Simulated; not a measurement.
# Preparing AlCl3 (C2/m) as a host crystal

Aim: the runs on the perfect crystal AlCl3 (C2/m) that a defect calculation needs first.

Method: plane-wave PAW DFT, PBEsol; single point of the host's primitive cell on a dense mesh, in the first sound run; inputs show where later runs differ.

### Step 1. The starting structure

It takes space group C2/m (No. 12, monoclinic). The conventional cell has a = 5.934 Å, b = 10.276 Å, c = 6.578 Å, α = 90.00°, β = 106.81°, γ = 90.00°. Al has 6 Cl at 2.32 Å nearest. Cl has 2 Al at 2.32 Å nearest. Nearest to Cl lie 2 Al at 2.32 Å. Farther neighbours and most contacts between anions are not listed.

### Step 2. Primitive cell on a dense mesh

A dense mesh gives the host's converged energy, against which the supercell's sampling is tested.

File dense/input.yaml:

```yaml
crystal:
  lattice:
    - [2.9668303453, -5.138118426, 0.0017750946]
    - [2.9668303453, 5.138118426, 0.0017750946]
    - [-1.9059097029, 0.0, 6.2958800045]
  atoms:
    - { symbol: Al, position: [0.8333672642, 0.1666327358, 0.0] }
    - { symbol: Al, position: [0.1666327358, 0.8333672642, 0.0] }
    - { symbol: Cl, position: [0.7917932943, 0.7917932943, 0.7889144633] }
    - { symbol: Cl, position: [0.2082067057, 0.2082067057, 0.2110855367] }
    - { symbol: Cl, position: [0.5676065227, 0.9269155409, 0.2109090218] }
    - { symbol: Cl, position: [0.0730844591, 0.4323934773, 0.7890909782] }
    - { symbol: Cl, position: [0.4323934773, 0.0730844591, 0.7890909782] }
    - { symbol: Cl, position: [0.9269155409, 0.5676065227, 0.2109090218] }
basis:
  ecutwfc: 420
  xc_grid: 2
hamiltonian:
  xc: pbesol
kpoints:
  mp_grid: { grid: [6, 6, 5] }
scf:
  occupations: { method: fermi_dirac, width: 0.01 }
  max_iter: 80
```

Launch:

```bash
$ dft run input.yaml --threads 4 --pin off --max-ram 7536MiB --backend cpu --events-out ev --progress --plain --runs-dir out
```

Numbers of over 12 decimals in the logs are rounded to 6 here.

Output:

```text
Engine: dft, x86_64-unknown-linux-gnu
Pseudopotentials: kind: paw
Pseudopotential: Al, paw, valence charge 3, recommended cutoff 420 eV (normal), Al.paw
Pseudopotential: Cl, paw, valence charge 7, recommended cutoff 420 eV (normal), Cl.paw
Functional definition: PBEsol
  exchange = pbesol_x
  correlation = pbesol_c
Crystal: 8 atoms, lattice volume = 191.983 Å³
Basis set: ecut = 420 eV, 3733 PW (Γ), exchange–correlation on 80×80×90 points (8 copies of the dense FFT grid, shifted against one another)
Bands: 32, of which v1, the nominal top of the filled ones, is band 24 counted from 1 (23 counted from 0)
Symmetry: 4 space group operations
Space group: C2/m (ITA 12), of the structure as read, at distance tolerance 5.8e-5 Å
k-points: 55 of 180
Non-local potential: Al, projectors of the file, l = 0: 2, l = 1: 2, l = 2: 1
Non-local potential: Cl, projectors of the file, l = 0: 2, l = 1: 2, l = 2: 2
PAW form: soft (Blöchl's): semilocal exchange-correlation on the pseudo side does not see the compensation charge
PAW frozen core: Al, regenerated for the run's functional, and the local potential with it (the file was generated under x = pbe(κ = 0.804, μ = 0.219515), c = pbe(β = 0.066725))
PAW frozen core: Cl, regenerated for the run's functional, and the local potential with it (the file was generated under x = pbe(κ = 0.804, μ = 0.219515), c = pbe(β = 0.066725))
PAW one-centre angular grid: Al, 110 points (default); XC on 64 Gauss nodes
PAW one-centre angular grid: Cl, 110 points (default); XC on 64 Gauss nodes
Initial density: superposition of atomic densities (neutral atoms: chi_scale 0, normalization atom), corrected by the library's trained network
Initial wavefunctions: pseudopotential atomic-orbital guess
Functional: x = pbesol(κ = 0.804, μ = 0.123457), c = pbesol(β = 0.046)
SCF iter   1: F=—  HF=-7426.272843 eV  |F-HF|=—  |Δ(HF+E_count)|=         —  Δρ=3.82e-3  dr2=3.89e-2  ethr=1.77e-3  ⟨swp⟩=9.5  Hψ=10379  notcnv=0
preconditioner: auto → Resta (q_TF=auto, 2.165 Å⁻¹)  ε∞=3.2  [insulator: Δε(μ)=5.271 eV  Ē_g=12.416 eV  σ=0.010 eV  W_gap=1.00  n_scr=32 (ndim 8)  ℏωp=18.6 eV  f_vac=0.102  D(μ)=0.00/eV (n_scr^D=0)  ε∞_Penn≈3.2]
SCF iter   2: F=—  HF=-7426.263970 eV  |F-HF|=—  |Δ(HF+E_count)|=   8.87e-3  Δρ=1.61e-3  dr2=5.99e-3  ethr=8.10e-5  ⟨swp⟩=3.3  Hψ=3778  notcnv=0  defer=143
SCF iter   3: F=—  HF=-7426.263284 eV  |F-HF|=—  |Δ(HF+E_count)|=   6.86e-4  Δρ=4.10e-4  dr2=2.85e-4  ethr=1.25e-5  ⟨swp⟩=2.9  Hψ=2942  notcnv=0  defer=88
automatic band count: iteration 3 solves 31 bands in place of 32: the levels show a gap, and the empty bands left out lie too high to hold charge; the band table lists the bands solved (type scf.n_extra_bands for more)
SCF iter   4: F=—  HF=-7426.263353 eV  |F-HF|=—  |Δ(HF+E_count)|=   6.95e-5  Δρ=1.52e-4  dr2=9.08e-5  ethr=5.95e-7  ⟨swp⟩=2.0  Hψ=2802  notcnv=0  defer=88
SCF iter   5: F=—  HF=-7426.263420 eV  |F-HF|=—  |Δ(HF+E_count)|=   6.62e-5  Δρ=3.89e-5  dr2=6.73e-6  ethr=1.89e-7  ⟨swp⟩=2.0  Hψ=2478  notcnv=0  defer=88
SCF iter   6: F=—  HF=-7426.263422 eV  |F-HF|=—  |Δ(HF+E_count)|=   2.08e-6  Δρ=9.40e-6  dr2=3.07e-7  ethr=1.40e-8  ⟨swp⟩=2.0  Hψ=2562  notcnv=0  defer=88
SCF iter   7: F=-7426.263422 eV  HF=-7426.263422 eV  |F-HF|=3.13e-9  |Δ(HF+E_count)|=   2.25e-7  Δρ=2.54e-6  dr2=2.55e-8  ethr=4.00e-10  ⟨swp⟩=2.0  Hψ=3245  notcnv=0
SCF 1 converged in 7 iterations: F = -7426.263422 eV  dr2 = 2.55e-8
  greatest PAW one-centre occupation: 0.907 electrons in one spin orbital (limit 2), on the Cl atom at site 7 (counted from 0), in its partial waves of l = 0
SCF converged after 7 iterations
Free energy (F): -7426.263422 eV
Harris-Foulkes:  -7426.263422 eV  (|F-HF|=3.13e-9)
Internal energy: -7426.263422 eV  (E = F + TS)
E sigma→0 (E₀):  -7426.263422 eV
Fermi energy:    3.910744 eV
--- Per-component energies (eV) ---
  E_band       = -171.677966
  E_kinetic    = 1017.363517
  E_local      = -1793.726406  (includes V_loc(G=0)·N_el)
  E_nonlocal   = 191.667219
  E_hartree    = 595.710425
  E_xc         = -715.876050
  E_vxc        = -788.375172  (∫ρ·V_xc dr)
  E_paw        = -4759.324801  (= ΣΔE_a)
  E_vpaw       = 9.972896  (= ΣTr[D̂ρ^β])
  E_aug_tail   = 0.000560  (compensation charges beyond the density's cutoff)
  E_ewald      = -1962.586757
  E_core_change = 0.508871  (= ΣΔE_core)
  E_smearing   = -0.000000  (= −TS)
  E_closure    = -0.000000  (closes the sum)
  Σ components = -7426.263422   (vs F -7426.263422, Δ=0.00e0)
```

Wall time 8.6 s (4 threads of AMD EPYC 9R14 (Zen 4), shared host); peak memory 0.74 GiB; 9.5 s of CPU time.

Reading the cycles: dr2 is the Hartree energy of the density residual (eV), the measure of convergence; HF is the Harris–Foulkes estimate of the energy, which meets the free energy F at convergence.

### Step 3. Self-consistent run

This step: plane-wave PAW DFT, PBEsol; single point of the defect-free supercell, a test of its k-points.

System of this step: AlCl3 (C2/m). Symmetry: C2/m, No. 12, monoclinic system. Conventional cell: a = 5.934 Å, b = 10.276 Å, c = 6.578 Å, α = 90.00°, β = 106.81°, γ = 90.00°. Al has 6 Cl at 2.32 Å nearest. Nearest to Cl lie 2 Al at 2.32 Å. Nearest to Cl lie 2 Al at 2.32 Å. Farther neighbours and most contacts between anions are not listed.

File pristine.sampling/input.yaml:

```yaml
crystal:
  lattice:
    - [-1.9059097029, 10.2762368521, 6.2958800045]
    - [4.0277509876, 0.0, 6.2994301937]
    - [5.9336606905, 10.2762368521, 0.0035501892]
  atoms:
    - { symbol: Al, position: [0.0833163679, 0.9166836321, 0.0833163679] }
    - { symbol: Al, position: [0.0833163679, 0.9166836321, 0.5833163679] }
    - { symbol: Al, position: [0.5833163679, 0.4166836321, 0.0833163679] }
    - { symbol: Al, position: [0.5833163679, 0.4166836321, 0.5833163679] }
    - { symbol: Al, position: [0.4166836321, 0.5833163679, 0.4166836321] }
    - { symbol: Al, position: [0.4166836321, 0.5833163679, 0.9166836321] }
    - { symbol: Al, position: [0.9166836321, 0.0833163679, 0.4166836321] }
    - { symbol: Al, position: [0.9166836321, 0.0833163679, 0.9166836321] }
    - { symbol: Cl, position: [0.4985605845, 0.2903538788, 0.0014394155] }
    - { symbol: Cl, position: [0.4985605845, 0.2903538788, 0.5014394155] }
    - { symbol: Cl, position: [0.9985605845, 0.7903538788, 0.0014394155] }
    - { symbol: Cl, position: [0.9985605845, 0.7903538788, 0.5014394155] }
    - { symbol: Cl, position: [0.0014394155, 0.2096461212, 0.4985605845] }
    - { symbol: Cl, position: [0.0014394155, 0.2096461212, 0.9985605845] }
    - { symbol: Cl, position: [0.5014394155, 0.7096461212, 0.4985605845] }
    - { symbol: Cl, position: [0.5014394155, 0.7096461212, 0.9985605845] }
    - { symbol: Cl, position: [0.3216512496, 0.8892577723, 0.3580032595] }
    - { symbol: Cl, position: [0.3216512496, 0.8892577723, 0.8580032595] }
    - { symbol: Cl, position: [0.8216512496, 0.3892577723, 0.3580032595] }
    - { symbol: Cl, position: [0.8216512496, 0.3892577723, 0.8580032595] }
    - { symbol: Cl, position: [0.3580032595, 0.4310877186, 0.3216512496] }
    - { symbol: Cl, position: [0.3580032595, 0.4310877186, 0.8216512496] }
    - { symbol: Cl, position: [0.8580032595, 0.9310877186, 0.3216512496] }
    - { symbol: Cl, position: [0.8580032595, 0.9310877186, 0.8216512496] }
    - { symbol: Cl, position: [0.1783487504, 0.6107422277, 0.1419967405] }
    - { symbol: Cl, position: [0.1783487504, 0.6107422277, 0.6419967405] }
    - { symbol: Cl, position: [0.6783487504, 0.1107422277, 0.1419967405] }
    - { symbol: Cl, position: [0.6783487504, 0.1107422277, 0.6419967405] }
    - { symbol: Cl, position: [0.1419967405, 0.0689122814, 0.1783487504] }
    - { symbol: Cl, position: [0.1419967405, 0.0689122814, 0.6783487504] }
    - { symbol: Cl, position: [0.6419967405, 0.5689122814, 0.1783487504] }
    - { symbol: Cl, position: [0.6419967405, 0.5689122814, 0.6783487504] }
basis:
  ecutwfc: 420
  xc_grid: 2
hamiltonian:
  xc: pbesol
kpoints:
  mp_grid: { grid: [1, 1, 1] }
scf:
  occupations: { method: fermi_dirac, width: 0.01 }
  max_iter: 80
```

Output:

```text
[...]
Crystal: 32 atoms, lattice volume = 767.930 Å³
Basis set: ecut = 420 eV, 15041 PW (Γ), exchange–correlation on 180×100×160 points (8 copies of the dense FFT grid, shifted against one another)
Bands: 128, of which v1, the nominal top of the filled ones, is band 96 counted from 1 (95 counted from 0)
Symmetry: 16 space group operations
[...]
k-points: 1
[...]
SCF iter   1: F=—  HF=-29703.962322 eV  |F-HF|=—  |Δ(HF+E_count)|=         —  Δρ=3.41e-3  dr2=1.38e-1  ethr=1.77e-3  ⟨swp⟩=9.0  Hψ=676  notcnv=0  defer=7
[...]
SCF iter   7: F=-29703.944721 eV  HF=-29703.944721 eV  |F-HF|=6.76e-8  |Δ(HF+E_count)|=   8.82e-7  Δρ=1.71e-6  dr2=3.58e-8  ethr=4.00e-10  ⟨swp⟩=3.0  Hψ=251  notcnv=0
SCF 1 converged in 7 iterations: F = -29703.944721 eV  dr2 = 3.58e-8
[...]
SCF converged after 7 iterations
Free energy (F): -29703.944721 eV
[...]
Internal energy: -29703.944721 eV  (E = F + TS)
E sigma→0 (E₀):  -29703.944721 eV
Fermi energy:    3.929730 eV
[...]
```

It took 1.6 s on 4 threads; peak memory 0.83 GiB.

Numbers from this step:

```
energy over dense mesh : 0.03466 eV/atom
```

### Step 4. Defect free supercell relaxed from its symmetric sites

This cell, the one that will hold the defects, is built from the relaxed host. Its coarser k-points can move the atoms a little, so it is relaxed from the symmetric sites, as the reference for the test of stability.

This step: plane-wave PAW DFT, PBEsol; relaxation of the defect-free supercell from its symmetric sites.

pristine.symmetric/input.yaml, as its differences from pristine.sampling/input.yaml of step 3:

```diff
@@ -48 +48,12 @@
   max_iter: 80
+output:
+  forces: true
+relax:
+  f_tol: 0.01
+  max_steps: 60
+  escape_saddle: false
+checkpoint:
+  write: "../pristine.symmetric.run"
+  compress: false
+  write_wavefunctions: false
+  write_every: 100000
```

Output:

```text
[... repeated set-up lines and file paths are left out, and long positions are rounded to six places ...]
[...]
Crystal: 32 atoms, lattice volume = 767.930 Å³
Basis set: ecut = 420 eV, 15041 PW (Γ), exchange–correlation on 180×100×160 points (8 copies of the dense FFT grid, shifted against one another)
Bands: 128, of which v1, the nominal top of the filled ones, is band 96 counted from 1 (95 counted from 0)
Symmetry: 16 space group operations
[...]
k-points: 1
[...]
SCF iter   1: F=—  HF=-29703.962322 eV  |F-HF|=—  |Δ(HF+E_count)|=         —  Δρ=3.41e-3  dr2=1.38e-1  ethr=1.77e-3  ⟨swp⟩=9.0  Hψ=676  notcnv=0  defer=7
[...]
SCF iter   6: F=-29703.944720 eV  HF=-29703.944720 eV  |F-HF|=4.50e-7  |Δ(HF+E_count)|=   1.73e-5  Δρ=8.94e-6  dr2=1.16e-6  ethr=1.30e-9  ⟨swp⟩=4.0  Hψ=419  notcnv=0
SCF 1 converged in 6 iterations: F = -29703.944720 eV  dr2 = 1.16e-6
[...]
relax step   1: F+E_penalty+E_count = -29703.94472050 eV  Δ(F+E_penalty+E_count) = +0.000e0 eV  max|allowed force component| = 7.932e-2 eV/Å  Δτ_max = 0.0000 Å  (6 SCF iters, dr2 threshold 2.50e-6 eV, accepted)
[... the SCF cycles and remarks between the steps are left out from here to the last step ...]
relax step   2: F+E_penalty+E_count = -29703.95345725 eV  Δ(F+E_penalty+E_count) = -8.737e-3 eV  max|allowed force component| = 1.844e-2 eV/Å  Δτ_max = 0.0100 Å  (5 SCF iters, dr2 threshold 3.93e-7 eV, accepted)
SCF iter   1: F=—  HF=-29703.953401 eV  |F-HF|=—  |Δ(HF+E_count)|=         —  Δρ=2.49e-4  dr2=2.77e-4  ethr=2.16e-6  ⟨swp⟩=3.0  Hψ=362  notcnv=0  defer=24
[...]
SCF iter   5: F=-29703.954333 eV  HF=-29703.954333 eV  |F-HF|=1.14e-8  |Δ(HF+E_count)|=   1.18e-7  Δρ=9.65e-7  dr2=1.03e-8  ethr=5.21e-11  ⟨swp⟩=4.0  Hψ=391  notcnv=0
SCF 3 converged in 5 iterations: F = -29703.954333 eV  dr2 = 1.03e-8
relax step   3: F+E_penalty+E_count = -29703.95433280 eV  Δ(F+E_penalty+E_count) = -8.755e-4 eV  max|allowed force component| = 8.992e-3 eV/Å  Δτ_max = 0.0065 Å  (5 SCF iters, accepted)
SCF converged after 5 iterations
Free energy (F): -29703.954333 eV
[...]
Internal energy: -29703.954333 eV  (E = F + TS)
E sigma→0 (E₀):  -29703.954333 eV
Fermi energy:    3.943128 eV
[...]
--- Forces (eV/Å), atoms counted from 1 ---
  atom   1  Al    -0.00000000    -0.00708499     0.00000000
  atom   2  Al    -0.00000000    -0.00708499     0.00000000
  atom   3  Al    -0.00000000    -0.00708499     0.00000000
  atom   4  Al    -0.00000000    -0.00708499     0.00000000
  atom   5  Al     0.00000000     0.00708499    -0.00000000
  atom   6  Al     0.00000000     0.00708499    -0.00000000
  atom   7  Al     0.00000000     0.00708499    -0.00000000
  atom   8  Al     0.00000000     0.00708499    -0.00000000
  atom   9  Cl     0.00137918    -0.00000000    -0.00069047
  atom  10  Cl     0.00137918    -0.00000000    -0.00069047
  atom  11  Cl     0.00137918    -0.00000000    -0.00069047
  atom  12  Cl     0.00137918    -0.00000000    -0.00069047
  atom  13  Cl    -0.00137918     0.00000000     0.00069047
  atom  14  Cl    -0.00137918     0.00000000     0.00069047
  atom  15  Cl    -0.00137918     0.00000000     0.00069047
  atom  16  Cl    -0.00137918     0.00000000     0.00069047
  atom  17  Cl     0.00725366    -0.00899187     0.00421705
  atom  18  Cl     0.00725366    -0.00899187     0.00421705
  atom  19  Cl     0.00725366    -0.00899187     0.00421705
  atom  20  Cl     0.00725366    -0.00899187     0.00421705
  atom  21  Cl    -0.00725366    -0.00899187    -0.00421705
  atom  22  Cl    -0.00725366    -0.00899187    -0.00421705
  atom  23  Cl    -0.00725366    -0.00899187    -0.00421705
  atom  24  Cl    -0.00725366    -0.00899187    -0.00421705
  atom  25  Cl    -0.00725366     0.00899187    -0.00421705
  atom  26  Cl    -0.00725366     0.00899187    -0.00421705
  atom  27  Cl    -0.00725366     0.00899187    -0.00421705
  atom  28  Cl    -0.00725366     0.00899187    -0.00421705
  atom  29  Cl     0.00725366     0.00899187     0.00421705
  atom  30  Cl     0.00725366     0.00899187     0.00421705
  atom  31  Cl     0.00725366     0.00899187     0.00421705
  atom  32  Cl     0.00725366     0.00899187     0.00421705
  max |Σ_I F_I| component: 1.56e-17 eV/Å
--- Relaxed structure (3 steps of the walk, 3 accepted, 0 SCFs on fresh bases) ---
  F+E_penalty+E_count = -29703.95433280 eV   max|allowed force component| = 8.992e-3 eV/Å
  atoms:
    - { symbol: Al, position: [0.083233, 0.916767, 0.083233] }
    - { symbol: Al, position: [0.083233, 0.916767, 0.583233] }
    - { symbol: Al, position: [0.583233, 0.416767, 0.083233] }
    - { symbol: Al, position: [0.583233, 0.416767, 0.583233] }
    - { symbol: Al, position: [0.416767, 0.583233, 0.416767] }
    - { symbol: Al, position: [0.416767, 0.583233, 0.916767] }
    - { symbol: Al, position: [0.916767, 0.083233, 0.416767] }
    - { symbol: Al, position: [0.916767, 0.083233, 0.916767] }
    - { symbol: Cl, position: [0.497321, 0.291169, 0.002679] }
    - { symbol: Cl, position: [0.497321, 0.291169, 0.502679] }
    - { symbol: Cl, position: [0.997321, 0.791169, 0.002679] }
    - { symbol: Cl, position: [0.997321, 0.791169, 0.502679] }
    - { symbol: Cl, position: [0.002679, 0.208831, 0.497321] }
    - { symbol: Cl, position: [0.002679, 0.208831, 0.997321] }
    - { symbol: Cl, position: [0.502679, 0.708831, 0.497321] }
    - { symbol: Cl, position: [0.502679, 0.708831, 0.997321] }
    - { symbol: Cl, position: [0.320816, 0.888459, 0.358700] }
    - { symbol: Cl, position: [0.320816, 0.888459, 0.858700] }
    - { symbol: Cl, position: [0.820816, 0.388459, 0.358700] }
    - { symbol: Cl, position: [0.820816, 0.388459, 0.858700] }
    - { symbol: Cl, position: [0.358700, 0.432025, 0.320816] }
    - { symbol: Cl, position: [0.358700, 0.432025, 0.820816] }
    - { symbol: Cl, position: [0.858700, 0.932025, 0.320816] }
    - { symbol: Cl, position: [0.858700, 0.932025, 0.820816] }
    - { symbol: Cl, position: [0.179184, 0.611541, 0.141300] }
    - { symbol: Cl, position: [0.179184, 0.611541, 0.641300] }
    - { symbol: Cl, position: [0.679184, 0.111541, 0.141300] }
    - { symbol: Cl, position: [0.679184, 0.111541, 0.641300] }
    - { symbol: Cl, position: [0.141300, 0.067975, 0.179184] }
    - { symbol: Cl, position: [0.141300, 0.067975, 0.679184] }
    - { symbol: Cl, position: [0.641300, 0.567975, 0.179184] }
    - { symbol: Cl, position: [0.641300, 0.567975, 0.679184] }
```

Run time: 4.4 s. Hardware: 4 threads; peak memory 0.85 GiB; 15 s of CPU time.

The steps of the relaxation:

| step | energy less that of the first step (eV) | largest force component (eV/Å) |
| --- | --- | --- |
| 1 | 0.0000 | 0.0793 |
| 2 | -0.0087 | 0.0184 |
| 3 | -0.0096 | 0.0090 |

The run keeps the 16 symmetry operations that it works with, so distortions that break them were not tested.

The atoms that moved most (Å):

| atom | dx | dy | dz | length |
| --- | --- | --- | --- | --- |
| Cl16 | -0.013 | 0.000 | 0.003 | 0.013 |
| Cl14 | -0.013 | 0.000 | 0.003 | 0.013 |
| Cl11 | 0.013 | 0.000 | -0.003 | 0.013 |
| Cl13 | -0.013 | 0.000 | 0.003 | 0.013 |
| Cl12 | 0.013 | 0.000 | -0.003 | 0.013 |
| Cl15 | -0.013 | 0.000 | 0.003 | 0.013 |
| Cl9 | 0.013 | 0.000 | -0.003 | 0.013 |
| Cl10 | 0.013 | 0.000 | -0.003 | 0.013 |

Final coordinates:

```xyz
32
Lattice="-1.9059 10.2762 6.2959 4.0278 0.0000 6.2994 5.9337 10.2762 0.0036" Properties=species:S:1:pos:R:3 pbc="T T T"
Al    4.0278    1.7106    6.2994
Al    6.9946    6.8488    6.3012
Al    1.0609    6.8488    6.2977
Al    4.0278   11.9869    6.2994
Al    4.0278    8.5656    6.2994
Al    6.9946   13.7037    6.3012
Al    1.0609   13.7037    6.2977
Al    4.0278   18.8418    6.2994
Cl    0.2408    5.1381    4.9653
Cl    3.2076   10.2762    4.9671
Cl    1.3017   10.2762   11.2629
Cl    4.2686   15.4144   11.2647
Cl    3.7869    5.1381    1.3341
Cl    6.7538   10.2762    1.3359
Cl    4.8479   10.2762    7.6318
Cl    7.8147   15.4144    7.6336
Cl    5.0955    6.9829    7.6179
Cl    8.0623   12.1210    7.6196
Cl    2.1286   12.1210    7.6161
Cl    5.0955   17.2591    7.6179
Cl    2.9601    6.9829    4.9810
Cl    5.9269   12.1210    4.9828
Cl    4.0210   12.1210   11.2786
Cl    6.9878   17.2591   11.2804
Cl    2.9601    3.2934    4.9810
Cl    5.9269    8.4315    4.9828
Cl   -0.0068    8.4315    4.9792
Cl    2.9601   13.5696    4.9810
Cl    1.0677    3.2934    1.3184
Cl    4.0345    8.4315    1.3202
Cl    2.1286    8.4315    7.6161
Cl    5.0955   13.5696    7.6179
```

The relaxation ends 0.3 meV an atom lower, with a largest force component of 0.0090 eV/Å.

[end of part 1 of 2]

[Logs are printed without paths, hosts, clocks, repeated set-up lines and the standing remarks that a program may print on its own settings, such as how far it seeks lower states.]

[Hosts, paths, dates, database ids (printed as entryN), source tags and the programs' standing remarks are cut or masked in the printed files.]

[Runs of the host that timed out are not shown.]

[For some hosts the program warned that the k-mesh of the response run may be too coarse for force constants and the static dielectric constant; such warnings are not always shown.]
